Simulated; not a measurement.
## GaN (F-43m): C_N, q = +1

One charge state (+1) of a substitutional impurity in GaN (F-43m), run in a cell of 54 host atoms with 1 N taken out and 1 C put in.

Program: an electronic-structure code. Level of theory: plane-wave PAW DFT, r2SCAN; relaxation and single points of a defect supercell at fixed charge in a uniform background. Results are calculated unless marked as measured.

## 1. Starting point

The cell holds 54 atoms: 27 Ga, 26 N and 1 C. Its edges and angles: a = 9.542 Å, b = 9.542 Å, c = 9.542 Å, α = 60.0°, β = 60.0°, γ = 60.0°. It derives from GaN (space group F-43m). Nearest the centre at fractional (0.417, 0.417, 0.417): C28 at 0.00 Å, Ga29 at 1.95 Å, Ga45 at 1.95 Å, Ga33 at 1.95 Å, Ga27 at 1.95 Å, N46 at 3.18 Å, N34 at 3.18 Å, N16 at 3.18 Å. The cell carries charge +1.

As a file:

```xyz
54
Lattice="0.0000 6.7473 6.7473 6.7473 0.0000 6.7473 6.7473 6.7473 0.0000" Properties=species:S:1:pos:R:3 pbc="T T T"
Ga    0.0000    0.0000    0.0000
N     1.1245    1.1245    1.1245
Ga    2.2491    2.2491    0.0000
N     3.3736    3.3736    1.1245
Ga    4.4982    4.4982    0.0000
N     5.6227    5.6227    1.1245
Ga    2.2491    0.0000    2.2491
N     3.3736    1.1245    3.3736
Ga    4.4982    2.2491    2.2491
N     5.6227    3.3736    3.3736
Ga    6.7473    4.4982    2.2491
N     7.8718    5.6227    3.3736
Ga    4.4982    0.0000    4.4982
N     5.6227    1.1245    5.6227
Ga    6.7473    2.2491    4.4982
N     7.8718    3.3736    5.6227
Ga    8.9964    4.4982    4.4982
N    10.1209    5.6227    5.6227
Ga    0.0000    2.2491    2.2491
N     1.1245    3.3736    3.3736
Ga    2.2491    4.4982    2.2491
N     3.3736    5.6227    3.3736
Ga    4.4982    6.7473    2.2491
N     5.6227    7.8718    3.3736
Ga    2.2491    2.2491    4.4982
N     3.3736    3.3736    5.6227
Ga    4.4982    4.4982    4.4982
C     5.6227    5.6227    5.6227
Ga    6.7473    6.7473    4.4982
N     7.8718    7.8718    5.6227
Ga    4.4982    2.2491    6.7473
N     5.6227    3.3736    7.8718
Ga    6.7473    4.4982    6.7473
N     7.8718    5.6227    7.8718
Ga    8.9964    6.7473    6.7473
N    10.1209    7.8718    7.8718
Ga    0.0000    4.4982    4.4982
N     1.1245    5.6227    5.6227
Ga    2.2491    6.7473    4.4982
N     3.3736    7.8718    5.6227
Ga    4.4982    8.9964    4.4982
N     5.6227   10.1209    5.6227
Ga    2.2491    4.4982    6.7473
N     3.3736    5.6227    7.8718
Ga    4.4982    6.7473    6.7473
N     5.6227    7.8718    7.8718
Ga    6.7473    8.9964    6.7473
N     7.8718   10.1209    7.8718
Ga    4.4982    4.4982    8.9964
N     5.6227    5.6227   10.1209
Ga    6.7473    6.7473    8.9964
N     7.8718    7.8718   10.1209
Ga    8.9964    8.9964    8.9964
N    10.1209   10.1209   10.1209
```

The host's dielectric constants go in as inputs: 6.00 for the electrons alone, 10.56 with the ions, computed on the host (DFPT, PBEsol, on the r2SCAN cell), and a cell off the functional's own equilibrium shifts the ionic part.

The cell's shortest repeat is 9.5 Å.

## 2. Relaxing the atoms, r2SCAN

Each atom starts 0.05 Å or so off its site in a random direction: a symmetric start keeps its symmetry, and would miss off-centre moves and Jahn–Teller distortions. Forces are taken on a 2×2×2 shifted mesh. The cell holds 1 electron fewer than the neutral one, with a uniform background that keeps it neutral on the whole.

A first try with fixed occupations did not converge (104 cycles in all, 8 min). This run has a Fermi–Dirac width of 0.01 eV.

File qp1.relax_smeared/input.yaml:

```yaml
crystal:
  lattice:
    - [0.0, 6.74729083, 6.74729083]
    - [6.74729083, 0.0, 6.74729083]
    - [6.74729083, 6.74729083, 0.0]
  atoms:
    - { symbol: Ga, position: [0.0, 0.0, 0.0] }
    - { symbol: "N", position: [0.08333333, 0.08333333, 0.08333333] }
    - { symbol: Ga, position: [0.0, 0.0, 0.33333333] }
    - { symbol: "N", position: [0.08333333, 0.08333333, 0.41666667] }
    - { symbol: Ga, position: [0.0, 0.0, 0.66666667] }
    - { symbol: "N", position: [0.08333333, 0.08333333, 0.75] }
    - { symbol: Ga, position: [0.0, 0.33333333, 0.0] }
    - { symbol: "N", position: [0.08333333, 0.41666667, 0.08333333] }
    - { symbol: Ga, position: [0.0, 0.33333333, 0.33333333] }
    - { symbol: "N", position: [0.08333333, 0.41666667, 0.41666667] }
    - { symbol: Ga, position: [0.0, 0.33333333, 0.66666667] }
    - { symbol: "N", position: [0.08333333, 0.41666667, 0.75] }
    - { symbol: Ga, position: [0.0, 0.66666667, 0.0] }
    - { symbol: "N", position: [0.08333333, 0.75, 0.08333333] }
    - { symbol: Ga, position: [0.0, 0.66666667, 0.33333333] }
    - { symbol: "N", position: [0.08333333, 0.75, 0.41666667] }
    - { symbol: Ga, position: [0.0, 0.66666667, 0.66666667] }
    - { symbol: "N", position: [0.08333333, 0.75, 0.75] }
    - { symbol: Ga, position: [0.33333333, 0.0, 0.0] }
    - { symbol: "N", position: [0.41666667, 0.08333333, 0.08333333] }
    - { symbol: Ga, position: [0.33333333, 0.0, 0.33333333] }
    - { symbol: "N", position: [0.41666667, 0.08333333, 0.41666667] }
    - { symbol: Ga, position: [0.33333333, 0.0, 0.66666667] }
    - { symbol: "N", position: [0.41666667, 0.08333333, 0.75] }
    - { symbol: Ga, position: [0.33333333, 0.33333333, 0.0] }
    - { symbol: "N", position: [0.41666667, 0.41666667, 0.08333333] }
    - { symbol: Ga, position: [0.33333333, 0.33333333, 0.33333333] }
    - { symbol: C, position: [0.41666667, 0.41666667, 0.41666667] }
    - { symbol: Ga, position: [0.33333333, 0.33333333, 0.66666667] }
    - { symbol: "N", position: [0.41666667, 0.41666667, 0.75] }
    - { symbol: Ga, position: [0.33333333, 0.66666667, 0.0] }
    - { symbol: "N", position: [0.41666667, 0.75, 0.08333333] }
    - { symbol: Ga, position: [0.33333333, 0.66666667, 0.33333333] }
    - { symbol: "N", position: [0.41666667, 0.75, 0.41666667] }
    - { symbol: Ga, position: [0.33333333, 0.66666667, 0.66666667] }
    - { symbol: "N", position: [0.41666667, 0.75, 0.75] }
    - { symbol: Ga, position: [0.66666667, 0.0, 0.0] }
    - { symbol: "N", position: [0.75, 0.08333333, 0.08333333] }
    - { symbol: Ga, position: [0.66666667, 0.0, 0.33333333] }
    - { symbol: "N", position: [0.75, 0.08333333, 0.41666667] }
    - { symbol: Ga, position: [0.66666667, 0.0, 0.66666667] }
    - { symbol: "N", position: [0.75, 0.08333333, 0.75] }
    - { symbol: Ga, position: [0.66666667, 0.33333333, 0.0] }
    - { symbol: "N", position: [0.75, 0.41666667, 0.08333333] }
    - { symbol: Ga, position: [0.66666667, 0.33333333, 0.33333333] }
    - { symbol: "N", position: [0.75, 0.41666667, 0.41666667] }
    - { symbol: Ga, position: [0.66666667, 0.33333333, 0.66666667] }
    - { symbol: "N", position: [0.75, 0.41666667, 0.75] }
    - { symbol: Ga, position: [0.66666667, 0.66666667, 0.0] }
    - { symbol: "N", position: [0.75, 0.75, 0.08333333] }
    - { symbol: Ga, position: [0.66666667, 0.66666667, 0.33333333] }
    - { symbol: "N", position: [0.75, 0.75, 0.41666667] }
    - { symbol: Ga, position: [0.66666667, 0.66666667, 0.66666667] }
    - { symbol: "N", position: [0.75, 0.75, 0.75] }
  host:
    repeats: [3, 3, 3]
    atoms:
      - { symbol: Ga, position: [0.0, 0.0, 0.0] }
      - { symbol: "N", position: [0.25, 0.25, 0.25] }
total_charge: 1
basis:
  ecutwfc: 500
  xc_grid: 2
hamiltonian:
  xc: r2scan
  pseudopotentials: { kind: paw, paw: { folder: soft_1 } }
kpoints:
  mp_grid: { grid: [2, 2, 2], shift: [0.5, 0.5, 0.5] }
scf:
  occupations: { method: fermi_dirac, width: 0.01 }
  max_iter: 60
output:
  forces: true
  charged_corrections:
    epsilon: 6.0
    static_epsilon: 10.56
    defect_position: [0.416667, 0.416667, 0.416667]
relax:
  f_tol: 0.02
  max_steps: 80
  random_displacement: { amplitude: 0.05, seed: 6413 }
checkpoint:
  write: "../qp1.relax_smeared.run"
  compress: false
  write_wavefunctions: true
  write_every: 100000
```

Command:

```bash
dft run input.yaml --threads 4 --pin off --max-ram 15073MiB --backend cpu --events-out ev --progress --plain --runs-dir out
```

Numbers of over 12 decimals in the logs are rounded to 6 here.

Log:

```text
[... repeated set-up lines and file paths are left out, and long positions are rounded to six places ...]
Engine: dft, aarch64-unknown-linux-gnu
Pseudopotentials: kind: paw
Pseudopotential: Ga, paw, valence charge 13, recommended cutoff 500 eV (meta_gga), soft_1/Ga.paw
Pseudopotential: N, paw, valence charge 5, recommended cutoff 500 eV (meta_gga), soft_1/N.paw
Pseudopotential: C, paw, valence charge 4, recommended cutoff 500 eV (meta_gga), soft_1/C.paw
Functional definition: r2SCAN
  parameter k0 = 0.174
  parameter k1 = 0.065
  parameter a1 = 4.9479
  exchange = r2scan_x(k0 = k0, k1 = k1, a1 = a1)
  correlation = r2scan_c
Crystal: 54 atoms, lattice volume = 614.353 Å³
Basis set: ecut = 500 eV, 15593 PW (Γ), exchange–correlation on 144×144×144 points (8 copies of the dense FFT grid, shifted against one another)
Bands: 296, of which v1, the nominal top of the filled ones, is band 242 counted from 1 (241 counted from 0)
Symmetry: 1 space group operations
k-points: 4 of 8 (time reversal used)
Non-local potential: Ga, projectors of the file, l = 0: 2, l = 1: 2, l = 2: 3, l = 3: 1
Non-local potential: N, projectors of the file, l = 0: 2, l = 1: 2, l = 2: 1
Non-local potential: C, projectors of the file, l = 0: 2, l = 1: 2, l = 2: 1
PAW form: soft (Blöchl's): semilocal exchange-correlation on the pseudo side does not see the compensation charge
PAW frozen core: Ga, regenerated for the run's functional (the file was generated under x = pbe(κ = 0.804, μ = 0.219515), c = pbe(β = 0.066725))
PAW frozen core: N, regenerated for the run's functional (the file was generated under x = pbe(κ = 0.804, μ = 0.219515), c = pbe(β = 0.066725))
PAW frozen core: C, regenerated for the run's functional (the file was generated under x = pbe(κ = 0.804, μ = 0.219515), c = pbe(β = 0.066725))
PAW one-centre angular grid: Ga, 590 points (default); XC on 160 Gauss nodes
PAW one-centre angular grid: N, 302 points (default); XC on 160 Gauss nodes
PAW one-centre angular grid: C, 302 points (default); XC on 219 of its mesh's 2255 points in the sphere
Initial density: superposition of atomic densities (chi_scale 0.1, normalization cell, long waves kept (reshape's long-wave potential 0.16 eV rms))
Initial wavefunctions: pseudopotential atomic-orbital guess
Functional: x = r2scan, c = r2scan; τ floored in thin density (d = 2e-4 eV/Å³)
SCF iter   1: F=—  HF=-112649.001633 eV  |F-HF|=—  |Δ(HF+E_count)|=         —  Δρ=1.20e-1  dr2=7.36e1  dr2_τ=7.35e0  ethr=3.10e-3  ⟨swp⟩=5.0  Hψ=3732  notcnv=0  defer=10
preconditioner: auto → Resta (q_TF=auto, 2.622 Å⁻¹)  ε∞=4.4  [insulator: Δε(μ)=0.085 eV  Ē_g=17.841 eV  σ=0.010 eV  W_gap=0.51  n_scr=168 (ndim 8)  ℏωp=33.0 eV  f_vac=0.000  D(μ)=31.54/eV (n_scr^D=282)  ε∞_Penn≈4.4]
SCF iter   2: F=—  HF=-112632.919082 eV  |F-HF|=—  |Δ(HF+E_count)|=    1.61e1  Δρ=5.31e-2  dr2=1.02e1  dr2_τ=9.92e-1  ethr=3.10e-3  ⟨swp⟩=3.0  Hψ=2377  notcnv=0  defer=191
SCF iter   3: F=—  HF=-112633.617429 eV  |F-HF|=—  |Δ(HF+E_count)|=   6.98e-1  Δρ=2.10e-2  dr2=2.94e0  dr2_τ=2.23e-1  ethr=2.11e-3  ⟨swp⟩=2.0  Hψ=1186  notcnv=0  defer=191
SCF iter   4: F=—  HF=-112633.604978 eV  |F-HF|=—  |Δ(HF+E_count)|=   1.25e-2  Δρ=1.21e-2  dr2=1.77e0  dr2_τ=1.42e-1  ethr=6.08e-4  ⟨swp⟩=3.2  Hψ=1907  notcnv=0  defer=191
SCF iter   5: F=—  HF=-112633.396178 eV  |F-HF|=—  |Δ(HF+E_count)|=   2.09e-1  Δρ=3.84e-3  dr2=6.51e-2  dr2_τ=3.80e-3  ethr=3.66e-4  ⟨swp⟩=3.0  Hψ=1397  notcnv=0  defer=191
SCF iter   6: F=—  HF=-112633.427157 eV  |F-HF|=—  |Δ(HF+E_count)|=   3.10e-2  Δρ=2.59e-3  dr2=4.59e-2  dr2_τ=4.44e-3  ethr=1.35e-5  ⟨swp⟩=3.0  Hψ=1995  notcnv=0  defer=191
SCF iter   7: F=—  HF=-112633.424829 eV  |F-HF|=—  |Δ(HF+E_count)|=   2.33e-3  Δρ=1.11e-3  dr2=1.09e-2  dr2_τ=9.97e-4  ethr=9.48e-6  ⟨swp⟩=3.0  Hψ=1901  notcnv=0  defer=191
SCF iter   8: F=—  HF=-112633.423664 eV  |F-HF|=—  |Δ(HF+E_count)|=   1.16e-3  Δρ=4.90e-4  dr2=2.24e-3  dr2_τ=8.59e-5  ethr=2.25e-6  ⟨swp⟩=2.0  Hψ=1951  notcnv=0  defer=191
SCF iter   9: F=—  HF=-112633.423557 eV  |F-HF|=—  |Δ(HF+E_count)|=   1.07e-4  Δρ=1.26e-4  dr2=8.11e-5  dr2_τ=6.13e-6  ethr=4.62e-7  ⟨swp⟩=2.0  Hψ=1207  notcnv=0  defer=191
SCF iter  10: F=—  HF=-112633.423607 eV  |F-HF|=—  |Δ(HF+E_count)|=   5.02e-5  Δρ=5.99e-5  dr2=2.34e-5  dr2_τ=2.88e-6  ethr=1.68e-8  ⟨swp⟩=2.0  Hψ=1962  notcnv=0  defer=191
SCF iter  11: F=-112633.423605 eV  HF=-112633.423607 eV  |F-HF|=2.12e-6  |Δ(HF+E_count)|=   2.89e-7  Δρ=2.54e-5  dr2=4.05e-6  dr2_τ=3.72e-7  ethr=2.07e-9  ⟨swp⟩=3.0  Hψ=3138  notcnv=0
SCF 1 converged in 11 iterations: F = -112633.423605 eV  dr2 = 4.05e-6
  greatest PAW one-centre occupation: 0.994 electrons in one spin orbital (limit 2), on the Ga atom at site 16 (counted from 0), in its partial waves of l = 2
relax step   1: F+E_penalty+E_count = -112633.42360484 eV  Δ(F+E_penalty+E_count) = +0.000e0 eV  max|allowed force component| = 1.592e0 eV/Å  Δτ_max = 0.0000 Å  (11 SCF iters, dr2 threshold 1.00e-5 eV, accepted)
[... the SCF cycles and remarks between the steps are left out from here to the last step ...]
relax step   2: F+E_penalty+E_count = -112634.34068567 eV  Δ(F+E_penalty+E_count) = -9.171e-1 eV  max|allowed force component| = 9.358e-1 eV/Å  Δτ_max = 0.0511 Å  (7 SCF iters, dr2 threshold 1.00e-4 eV, accepted)
relax step   3: F+E_penalty+E_count = -112634.40860744 eV  Δ(F+E_penalty+E_count) = -6.792e-2 eV  max|allowed force component| = 2.045e0 eV/Å  Δτ_max = 0.1500 Å  (9 SCF iters, dr2 threshold 5.47e-5 eV, accepted)
relax step   4: F+E_penalty+E_count = -112634.65819635 eV  Δ(F+E_penalty+E_count) = -2.496e-1 eV  max|allowed force component| = 1.890e-1 eV/Å  Δτ_max = 0.1249 Å  (8 SCF iters, dr2 threshold 1.00e-4 eV, accepted)
relax step   5: F+E_penalty+E_count = -112634.65797425 eV  Δ(F+E_penalty+E_count) = +2.221e-4 eV  max|allowed force component| = 2.893e-1 eV/Å  Δτ_max = 0.0228 Å  (8 SCF iters, dr2 threshold 2.23e-6 eV, rejected (line search))
relax step   6: F+E_penalty+E_count = -112634.66622279 eV  Δ(F+E_penalty+E_count) = -8.026e-3 eV  max|allowed force component| = 2.324e-2 eV/Å  Δτ_max = 0.0112 Å  (9 SCF iters, accepted)
SCF iter   1: F=—  HF=-112634.666460 eV  |F-HF|=—  |Δ(HF+E_count)|=         —  Δρ=5.34e-4  dr2=1.71e-3  dr2_τ=5.12e-4  ethr=3.14e-6  ⟨swp⟩=4.0  Hψ=2283  notcnv=0  defer=189
SCF iter   2: F=—  HF=-112634.666580 eV  |F-HF|=—  |Δ(HF+E_count)|=   1.20e-4  Δρ=3.68e-4  dr2=1.09e-3  dr2_τ=1.28e-4  ethr=3.53e-7  ⟨swp⟩=2.0  Hψ=1604  notcnv=0  defer=189
SCF iter   3: F=—  HF=-112634.666485 eV  |F-HF|=—  |Δ(HF+E_count)|=   9.50e-5  Δρ=1.49e-4  dr2=7.23e-5  dr2_τ=3.66e-6  ethr=2.25e-7  ⟨swp⟩=2.0  Hψ=1188  notcnv=0  defer=189
SCF iter   4: F=—  HF=-112634.666434 eV  |F-HF|=—  |Δ(HF+E_count)|=   5.16e-5  Δρ=2.85e-5  dr2=4.61e-6  dr2_τ=3.58e-7  ethr=1.49e-8  ⟨swp⟩=2.0  Hψ=1872  notcnv=0  defer=189
SCF iter   5: F=—  HF=-112634.666435 eV  |F-HF|=—  |Δ(HF+E_count)|=   1.32e-6  Δρ=1.51e-5  dr2=2.57e-6  dr2_τ=1.88e-7  ethr=9.52e-10  ⟨swp⟩=2.0  Hψ=1929  notcnv=0  defer=189
SCF iter   6: F=—  HF=-112634.666435 eV  |F-HF|=—  |Δ(HF+E_count)|=   6.23e-8  Δρ=7.42e-6  dr2=3.79e-7  dr2_τ=2.67e-8  ethr=5.31e-10  ⟨swp⟩=2.0  Hψ=1321  notcnv=0  defer=189
SCF iter   7: F=—  HF=-112634.666435 eV  |F-HF|=—  |Δ(HF+E_count)|=   8.93e-9  Δρ=3.63e-6  dr2=1.08e-7  dr2_τ=8.93e-9  ethr=2.07e-11  ⟨swp⟩=3.0  Hψ=3140  notcnv=0
SCF iter   8: F=-112634.666435 eV  HF=-112634.666435 eV  |F-HF|=1.24e-9  |Δ(HF+E_count)|=   5.34e-9  Δρ=1.10e-6  dr2=8.76e-9  dr2_τ=1.05e-9  ethr=2.07e-11  ⟨swp⟩=3.0  Hψ=3103  notcnv=0
SCF 7 converged in 8 iterations: F = -112634.666435 eV  dr2 = 8.76e-9
relax step   7: F+E_penalty+E_count = -112634.66643500 eV  Δ(F+E_penalty+E_count) = -2.122e-4 eV  max|allowed force component| = 1.130e-2 eV/Å  Δτ_max = 0.0025 Å  (8 SCF iters, accepted)
NSCF: frozen V_eff on 4 k-points
the band table was solved once a step of the walk had ended and its energy, with any forces and stress, was formed, with the checks that follow a solve (4238 applications of the Hamiltonian). They found nothing against the state; [...]
iter 1 solved again at ethr=1.84e-12 eV; its pass at ethr=3.10e-3 eV (dr2=8.89e-9 eV) is discarded
SCF iter   1: F=—  HF=-112634.666435 eV  |F-HF|=—  |Δ(HF+E_count)|=         —  Δρ=1.10e-6  dr2=8.77e-9  dr2_τ=1.05e-9  ethr=1.84e-12  ⟨swp⟩=2.0  Hψ=3927  notcnv=0
SCF iter   2: F=-112634.666435 eV  HF=-112634.666435 eV  |F-HF|=1.62e-9  |Δ(HF+E_count)|=   4.54e-9  Δρ=8.92e-7  dr2=6.03e-9  dr2_τ=5.83e-10  ethr=1.81e-12  ⟨swp⟩=3.0  Hψ=2297  notcnv=0
SCF 8 converged in 2 iterations: F = -112634.666435 eV  dr2 = 6.03e-9
NSCF: frozen V_eff on 4 k-points
the band table was solved once a step of the walk had ended and its energy, with any forces and stress, was formed, with the checks that follow a solve (3556 applications of the Hamiltonian). They found nothing against the state; [...]
SCF converged after 2 iterations
Free energy (F): -112634.666435 eV
Harris-Foulkes:  -112634.666435 eV  (|F-HF|=1.62e-9)
Internal energy: -112634.656896 eV  (E = F + TS)
E sigma→0 (E₀):  -112634.661665 eV
Entropy (-TS):   -0.009539 eV (-0.177 meV/atom)
Fermi energy:    9.406369 eV
--- Per-component energies (eV) ---
  E_band       = -420.871034
  E_kinetic    = 6432.775776
  E_local      = -38082.681847  (includes V_loc(G=0)·N_el)
  E_nonlocal   = -1447.168097
  E_hartree    = 24198.691183
  E_xc         = -3105.117337
  E_vxc        = -3746.412113  (∫ρ·V_xc dr)
  E_paw        = -57780.714161  (= ΣΔE_a)
  E_vpaw       = -12178.933646  (= ΣTr[D̂ρ^β])
  E_aug_tail   = 0.000467  (compensation charges beyond the density's cutoff)
  E_vtau       = 204.165757  (kinetic-family band-sum trace: ∫τ·v_τ [+ j·A + Jᵃ·Aᵃ] dr)
  E_ewald      = -42832.016657
  E_core_change = -18.426223  (= ΣΔE_core)
  E_smearing   = -0.009539  (= −TS)
  E_closure    = -0.000000  (closes the sum)
  E_deformation_potential = 18.107673  (in the stress; not in F)
  Σ components = -112634.666435   (vs F -112634.666435, Δ=0.00e0)
--- Forces (eV/Å), atoms counted from 1 ---
  atom   1  Ga     0.00009689     0.00068261    -0.00032154
  atom   2  N     -0.00052944    -0.00044406    -0.00037638
  [... 9 atoms left out ...]
  atom  12  N      0.00005768     0.00173342    -0.00171020
  [... 3 atoms left out ...]
  atom  16  N     -0.00073945    -0.00099899     0.00090701
  [... 10 atoms left out ...]
  atom  27  Ga     0.00245986     0.00464412     0.00846890
  atom  28  C     -0.00981235     0.00190892    -0.00518577
  atom  29  Ga     0.01071120    -0.00392597     0.00772110
  atom  30  N     -0.00224153    -0.00151600    -0.00334738
  [... 2 atoms left out ...]
  atom  33  Ga     0.01129801     0.00426820     0.00156143
  atom  34  N     -0.00309242    -0.00135200    -0.00384300
  [... 10 atoms left out ...]
  atom  45  Ga     0.00085761    -0.00436129    -0.00133136
  atom  46  N      0.00208961     0.00002394    -0.00080064
  [... 8 atoms left out ...]
  max |Σ_I F_I| component: 4.78e-3 eV/Å
--- Charged-cell corrections in eV (Makov–Payne, q = +1.000 e, ε = 10.560) ---
  F (periodic)     = -112634.666435  (uncorrected; the corrections below are reported, never added to it)
  E_corr1          = +0.231646  (monopole, q²α_M/2εL)
  F Makov-Payne    = -112634.434789  (F + E_corr1; no measured alignment; for a localised charge, not one spread in a band: unchecked)
  no potential alignment in this run, which stands beside a crystal: run the host's input off dft write-host-input, and read the two finished runs by dft place-levels (neither reads a slab, a wire or a sheet, whose cell leaves a vacuum)
--- Band table (eV) ---
  k-point 0: bands = ["-7.2735", "-6.8081", "-6.6239", "-6.6237", [... 288 left out ...] "18.7594", "18.7603", "18.9524", "19.1081"]
  k-point 1: bands = ["-7.0923", "-6.9317", "-6.7835", "-6.7001", [... 288 left out ...] "18.4815", "18.5622", "18.5806", "19.1742"]
  [... further k-points left out ...]
--- Relaxed structure (7 steps of the walk, 6 accepted, 0 SCFs on fresh bases) ---
  F+E_penalty+E_count = -112634.66643500 eV   max|allowed force component| = 1.130e-2 eV/Å
  atoms:
    - { symbol: Ga, position: [0.000367, -0.000152, -0.000613] }
    - { symbol: N, position: [0.083755, 0.083245, 0.082790] }
    [... 9 atoms left out ...]
    - { symbol: N, position: [0.083081, 0.417019, 0.750042] }
    [... 3 atoms left out ...]
    - { symbol: N, position: [0.083049, 0.750530, 0.416566] }
    [... 10 atoms left out ...]
    - { symbol: Ga, position: [0.333254, 0.332808, 0.332382] }
    - { symbol: C, position: [0.415935, 0.415604, 0.415043] }
    - { symbol: Ga, position: [0.334345, 0.333439, 0.669651] }
    - { symbol: N, position: [0.417533, 0.416945, 0.751070] }
    [... 2 atoms left out ...]
    - { symbol: Ga, position: [0.334298, 0.670088, 0.333031] }
    - { symbol: N, position: [0.417513, 0.751560, 0.416479] }
    [... 10 atoms left out ...]
    - { symbol: Ga, position: [0.670650, 0.333671, 0.333297] }
    - { symbol: N, position: [0.752055, 0.417006, 0.416554] }
    [... 8 atoms left out ...]
```

It took 7.3 min on 4 threads of Arm Neoverse V1, shared host; peak memory 5.2 GiB; 29 min of CPU time.

Relaxation path:

| step | energy less that of the first step (eV) | largest force component (eV/Å) |
| --- | --- | --- |
| 1 | 0.0000 | 1.5922 |
| 2 | -0.9171 | 0.9358 |
| 3 | -0.9850 | 2.0448 |
| 4 | -1.2346 | 0.1890 |
| 5 | -1.2344 | 0.2893 |
| 6 | -1.2426 | 0.0232 |
| 7 | -1.2428 | 0.0113 |

Relaxation step 5 was tried and not accepted.

The atoms that moved most (Å, from the sites as typed, ahead of the random displacement, the mean shift of all atoms taken out):

| atom | dx | dy | dz | length |
| --- | --- | --- | --- | --- |
| Ga45 | 0.003 | 0.024 | 0.023 | 0.034 |
| Ga29 | 0.022 | 0.024 | 0.002 | 0.033 |
| Ga33 | 0.022 | 0.002 | 0.024 | 0.032 |
| C28 | -0.017 | -0.019 | -0.018 | 0.031 |
| N10 | -0.003 | -0.018 | -0.018 | 0.025 |
| N26 | -0.017 | -0.017 | -0.003 | 0.025 |
| N22 | -0.017 | -0.004 | -0.017 | 0.025 |
| Ga27 | -0.009 | -0.010 | -0.010 | 0.017 |

The largest force component ends at 0.0113 eV/Å, within the tolerance of 0.02 eV/Å. The energy fell by 1.24 eV, counted from the randomly displaced start.

Neighbours of C28 at the end:

| atom | distance (Å) |
| --- | --- |
| Ga27 | 1.933 |
| Ga33 | 1.983 |
| Ga29 | 1.984 |
| Ga45 | 1.985 |
| N10 | 3.180 |
| N26 | 3.180 |
| N22 | 3.180 |
| N16 | 3.186 |
| N12 | 3.186 |
| N44 | 3.187 |
| N32 | 3.188 |
| N40 | 3.188 |
| N24 | 3.189 |
| N34 | 3.220 |
| N30 | 3.220 |
| N46 | 3.221 |

[end of part 1 of 2]

[Logs are printed without paths, hosts, clocks, repeated set-up lines and the standing remarks that a program may print on its own settings, such as how far it seeks lower states.]

[Hosts, paths, dates, database ids (printed as entryN), source tags and the programs' standing remarks are cut or masked in the printed files.]

[A defect's name tells the site on which it was built; relaxed atoms can leave that site.]

[For some hosts the program warned that the k-mesh of the response run may be too coarse for force constants and the static dielectric constant; such warnings are not shown here.]
